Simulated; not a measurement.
# How well the gap of SiC (F-43m) can be computed, part 3 of 3

Wanted: the gap of SiC (F-43m) by functionals, hybrids and G0W0, carried to the basis limit, with what remains uncertain.

Density functionals, hybrids, G0W0, plane waves, PAW. Known limits of the many-body steps: not at the basis limit; coarse k mesh.

So far. Step 11 (G0W0@PBE, 4×4×4 mesh, 61 empty bands, screening to 120 …): Against the run with 6×6×6 mesh, 61 empty bands, screening to 120 eV, the gap moves by −0.08 eV, while the start moved by −0.04 eV. Step 12 (G0W0@HSE06, 6×6×6 mesh, 61 empty bands, screening to …): Against the run with 6×6×6 mesh, 61 empty bands, screening to 120 eV on PBE, the gap moves by +0.38 eV, while the start moved by +0.87 eV.

In doubt: masses and optical values from hybrid runs of this build are listed as unsure (steps 12, 15), which bears on the screening that GW takes from such a start.

### Step 13. G0W0@PBE, 6×6×6 mesh, 61 empty bands, screening to 120 eV, plasmon pole

A plasmon pole stands in for the full frequency dependence of the screening; this run shows what that costs in accuracy.

This step: G0W0 on PBE, plane waves, PAW.

The input, input.yaml:

```yaml
crystal:
  lattice:
    - [0.0, 2.179, 2.179]
    - [2.179, 0.0, 2.179]
    - [2.179, 2.179, 0.0]
  atoms:
    - { symbol: Si, position: [0.0, 0.0, 0.0] }
    - { symbol: C, position: [0.25, 0.25, 0.25] }
kpoints:
  mp_grid: { grid: [6, 6, 6] }
hamiltonian:
  xc: pbe
scf:
  occupations: { method: fixed }
gw:
  n_empty_bands: 61
  ecut_chi: 120
  qp_bands: [v2, c2]
  qp_kpoints: band_edges
  screening: { model: godby_needs }
```

Run with:

```bash
$ dft run input.yaml --threads 2 --pin off --max-ram 92160MiB --backend cuda --events-out ev --progress --plain --runs-dir out --devices 1 --max-vram 13GiB  # rebuilt from the run's record
```

Numbers of over 12 decimals in the logs are rounded to 6 here.

The log of the run:

```text
GPUs: using 1 of 1 available (devices: 1).
[...]
GPU FFT provider: cuFFT
GPU libraries: cuBLAS 13.8.2, cuFFT 12.4.0, cuSOLVER 12.3.4
Crystal: 2 atoms, lattice volume = 20.692 Å³
Basis set: ecut = 420 eV, 411 PW (Γ)
Bands: 8, of which v1, the nominal top of the filled ones, is band 4 counted from 1 (3 counted from 0)
Symmetry: 24 space group operations
[...]
k-points: 16 of 216 (time reversal used)
[...]
1     6     17.3075    -7.8659    -5.2689   -13.8664  0.8038    18.0427    18.0392  root
[...]
12     3      6.2987   -18.5907     3.0927   -14.7968  0.7841     5.5942     5.5974  root
    12     4      6.2987   -18.5907     3.0927   -14.7968  0.7841     5.5942     5.5974  root
    12     5     10.8405    -7.1389    -3.9175   -11.3461  0.8210    11.1306    11.1301  root
    12     6     13.8070    -7.4324    -4.4042   -12.3162  0.8234    14.2877    14.2866  root
[key lines of the parts left out:]
SCF converged after 6 iterations
Free energy (F): -887.146516 eV
Fermi energy:    9.487149 eV
```

It took 10 s on 1 × NVIDIA H100 80GB HBM3 (shared by 6 runs) with 2 threads of AMD EPYC 7R13 (Zen 3), shared host; peak memory 0.99 GiB; 6.7 s of CPU time.

This step gave:

```
bands summed                                 : 65
plasmon-pole fit frequency                   : 23.09 eV
RPA ε∞ on this mesh (eigenvalues)            : 7.148, 7.148, 7.148
plane waves in the screening matrix          : 59
G0W0 gap on the mesh                         : 2.057 eV
k of the valence top                         : 0, 0, 0
k of the conduction bottom                   : 0, -0.5, -0.5
starting gap on the mesh                     : 1.353 eV
least direct G0W0 gap on the computed points : 5.533 eV
```

Against the run with 6×6×6 mesh, 61 empty bands, screening to 120 eV, the gap moves by −0.04 eV.

### Step 14. G0W0@PBE, 6×6×6 mesh, 61 empty bands, screening to 120 eV, hard PAW files

Other atomic data (hard PAW) test the pseudisation: the cutoff goes from 420 to 820 eV, with the same valence electrons.

Changes to input.yaml since step 13:

```diff
@@ -12,2 +12,3 @@
   xc: pbe
+  pseudopotentials: { kind: paw, source: dft }
 scf:
@@ -19,2 +20,2 @@
   qp_kpoints: band_edges
-  screening: { model: godby_needs }
+  screening: { model: contour_deformation }
```

The log of the run:

```text
GPUs: using 1 of 1 available (devices: 1).
[...]
GPU FFT provider: cuFFT
GPU libraries: cuBLAS 13.8.2, cuFFT 12.4.0, cuSOLVER 12.3.4
Crystal: 2 atoms, lattice volume = 20.692 Å³
Basis set: ecut = 820 eV, 1067 PW (Γ)
Bands: 8, of which v1, the nominal top of the filled ones, is band 4 counted from 1 (3 counted from 0)
Symmetry: 24 space group operations
[...]
k-points: 16 of 216 (time reversal used)
[...]
1     6     17.3280    -7.8378    -5.3490   -13.8603  0.7915    18.0058    18.0014  root
[...]
12     3      6.3208   -18.5998     3.0589   -14.7983  0.7703     5.5717     5.5782  root
    12     4      6.3208   -18.5998     3.0589   -14.7983  0.7703     5.5717     5.5782  root
    12     5     10.8665    -7.0387    -3.9605   -11.3077  0.8177    11.1755    11.1750  root
    12     6     13.8291    -7.3493    -4.4468   -12.2899  0.8200    14.3245    14.3229  root
[key lines of the parts left out:]
SCF converged after 7 iterations
Free energy (F): -887.060671 eV
Fermi energy:    9.514053 eV
```

Elapsed: 6.4 s, on 1 × NVIDIA H100 80GB HBM3 (shared by 6 runs) with 2 threads; peak memory 0.99 GiB; 8.4 s of CPU time.

This step gave:

- bands summed: 65
- RPA ε∞ on this mesh (eigenvalues): 7.151, 7.151, 7.151
- plane waves in the screening matrix: 59
- G0W0 gap on the mesh: 2.109 eV
- k of the valence top: 0, 0, 0
- k of the conduction bottom: 0, -0.5, -0.5
- starting gap on the mesh: 1.352 eV
- least direct G0W0 gap on the computed points: 5.597 eV

Against the run with 6×6×6 mesh, 61 empty bands, screening to 120 eV, the gap moves by +0.007 eV.

### Step 15. G0W0@PBE0, 6×6×6 mesh, 61 empty bands, screening to 120 eV

This step: G0W0 on PBE0, plane waves, PAW.

Changes to input.yaml since step 14:

```diff
@@ -11,4 +11,3 @@
 hamiltonian:
-  xc: pbe
-  pseudopotentials: { kind: paw, source: dft }
+  xc: pbe0
 scf:
```

The log of the run:

```text
GPUs: using 1 of 1 available (devices: 1).
[...]
GPU FFT provider: cuFFT
GPU libraries: cuBLAS 13.8.2, cuFFT 12.4.0, cuSOLVER 12.3.4
Crystal: 2 atoms, lattice volume = 20.692 Å³
Basis set: ecut = 420 eV, 411 PW (Γ)
Bands: 8, of which v1, the nominal top of the filled ones, is band 4 counted from 1 (3 counted from 0)
Symmetry: 24 space group operations
[...]
k-points: 16 of 216 (time reversal used)
[...]
1     5     16.8361    -8.5686    -4.6814   -13.2395  0.8255    16.8256    16.8256  root
     1     6     18.4143    -7.7343    -4.8782   -12.6367  0.8237    18.4386    18.4385  root
[...]
12     3      4.9924   -18.6239     2.6887   -16.0692  0.8070     5.1263     5.1264  root
    12     4      4.9924   -18.6239     2.6887   -16.0692  0.8070     5.1263     5.1264  root
    12     5     11.4521    -6.9238    -3.7810   -10.6047  0.8453    11.3520    11.3519  root
    12     6     14.6071    -7.2844    -4.1524   -11.3974  0.8465    14.5677    14.5677  root
[key lines of the parts left out:]
Free energy (F): -888.014769 eV
Fermi energy:    8.498950 eV
```

It took 14 s on 1 × NVIDIA H100 80GB HBM3 (shared by 6 runs) with 2 threads; peak memory 1.1 GiB; 17 s of CPU time.

Numbers from this step:

```yaml
bands_summed: 65
rpa_eps_infinity_on_this_mesh_eigenvalues: 5.399, 5.399, 5.399
plane_waves_in_the_screening_matrix: 59
g0w0_gap_on_the_mesh: 2.649 eV
k_of_the_valence_top: 0, 0, 0
k_of_the_conduction_bottom: 0, -0.5, -0.5
starting_gap_on_the_mesh: 2.953 eV
least_direct_g0w0_gap_on_the_computed_points: 6.225 eV
```

Against the run with 6×6×6 mesh, 61 empty bands, screening to 120 eV on HSE06, the gap moves by +0.16 eV, while the start moved by +0.73 eV.

### Step 16. The ladder

Times are wall times on 1 × NVIDIA H100 80GB HBM3 (shared by 6 runs) with 2 threads of AMD EPYC 7R13 (Zen 3), shared host, good to a factor of about two. G0W0 rows are gaps on the mesh, lowered by the amount that the mesh misses the start's edges, a rough step that assumes the same correction there.

| level | gap (eV) | least direct gap (eV) | time |
| --- | --- | --- | --- |
| PBE | 1.36 | 4.55 | 3.1 s |
| LDA | 1.32 | 4.51 | 2 s |
| HSE06 | 2.23 | 5.72 | 17 s |
| PBE0 | 2.95 | 6.46 | 11 s |
| DDH-PBE0 | 2.26 | 5.64 | 9.7 s |
| G0W0@PBE (21 empty bands) | 1.82 | - | 7.8 s |
| G0W0@PBE (61 empty bands) | 2.10 | - | 5.8 s |
| G0W0@PBE (132 empty bands) | 2.24 | - | 6.5 s |
| G0W0@PBE (61 empty bands, 4×4×4) | 2.02 | - | 3.9 s |
| G0W0@HSE06 (61 empty bands) | 2.48 | - | 18 s |
| G0W0@PBE (61 empty bands, plasmon pole) | 2.06 | - | 10 s |
| G0W0@PBE (61 empty bands, hard PAW) | 2.11 | - | 6.4 s |
| G0W0@PBE0 (61 empty bands) | 2.65 | - | 14 s |

### Step 17. Adding up the best estimate

| term | eV | running total (eV) |
| --- | --- | --- |
| G0W0 on the mesh, top rung | 2.244 | 2.244 |
| to the limit, by a line in one over the bands through the two top rungs | +0.129 | 2.373 |

Changes that are not added in, each against a run with equal bands and cutoff:

| change | eV |
| --- | --- |
| the coarser 4×4×4 mesh (change of the correction alone) | −0.04 |
| start HSE06 | +0.38 |
| plasmon pole in place of full frequency | −0.04 |
| hard PAW files | +0.01 |
| start PBE0 | +0.55 |

### Step 18. What came out

- PBE gap: 1.36 eV, indirect
- HSE06: 2.23 eV
- PBE0: 2.95 eV
- DDH-PBE0: 2.26 eV
- G0W0, top rung on the mesh: 2.24 eV
- best estimate, G0W0@PBE: 2.37 eV
- GW settings of the top rung: 6×6×6 mesh, 132 empty bands, screening to 200 eV
- known limits: one-shot GW, static lattice

The best estimate for G0W0@PBE is 2.37 eV, indirect by PBE, against 1.36 eV at the start. The pair of rungs below gives a limit −0.10 eV away. Of the changes left open the largest, +0.55 eV, comes from starting at PBE0. Among the functionals DDH-PBE0 comes nearest: −0.11 eV from the estimate. HSE06 is about as near. That ranking leans on the start chosen for G0W0. The RPA ε∞ on the GW mesh averages 7.1 against 7.0 from perturbation theory, which takes a denser mesh of its own and holds the xc response as well. All runs took 2.2 min, 57 % of it in G0W0. Against experiment, by the best estimate: the gap of 2.37 eV lies −0.02 eV from the measured 2.39 eV (kind not stated, quoted 2020); the gap of 2.37 eV lies −0.03 eV from the measured 2.4 eV (indirect, 2018). The calculation has static nuclei and no excitons; a measured gap holds zero-point and thermal motion, which mostly lowers it. The computed ε∞ of 6.96 stands beside the measured 6.49 (quoted 1999).

[Paths, hosts, dates, memory and timing lines, banners, echoed tables and standing remarks are left out of the program output.]

[Logs are printed without paths, hosts, clocks, repeated set-up lines and the standing remarks that a program may print on its own settings, such as how far it seeks lower states.]

[Runs of the session that timed out or met a known fault of the program may be left out.]

[Cells called generated may have been cut or substituted from an entry of the Crystallography Open Database or the Materials Project.]

[Hosts, paths, dates, database ids (printed as entryN), source tags and the programs' standing remarks are cut or masked in the printed files.]
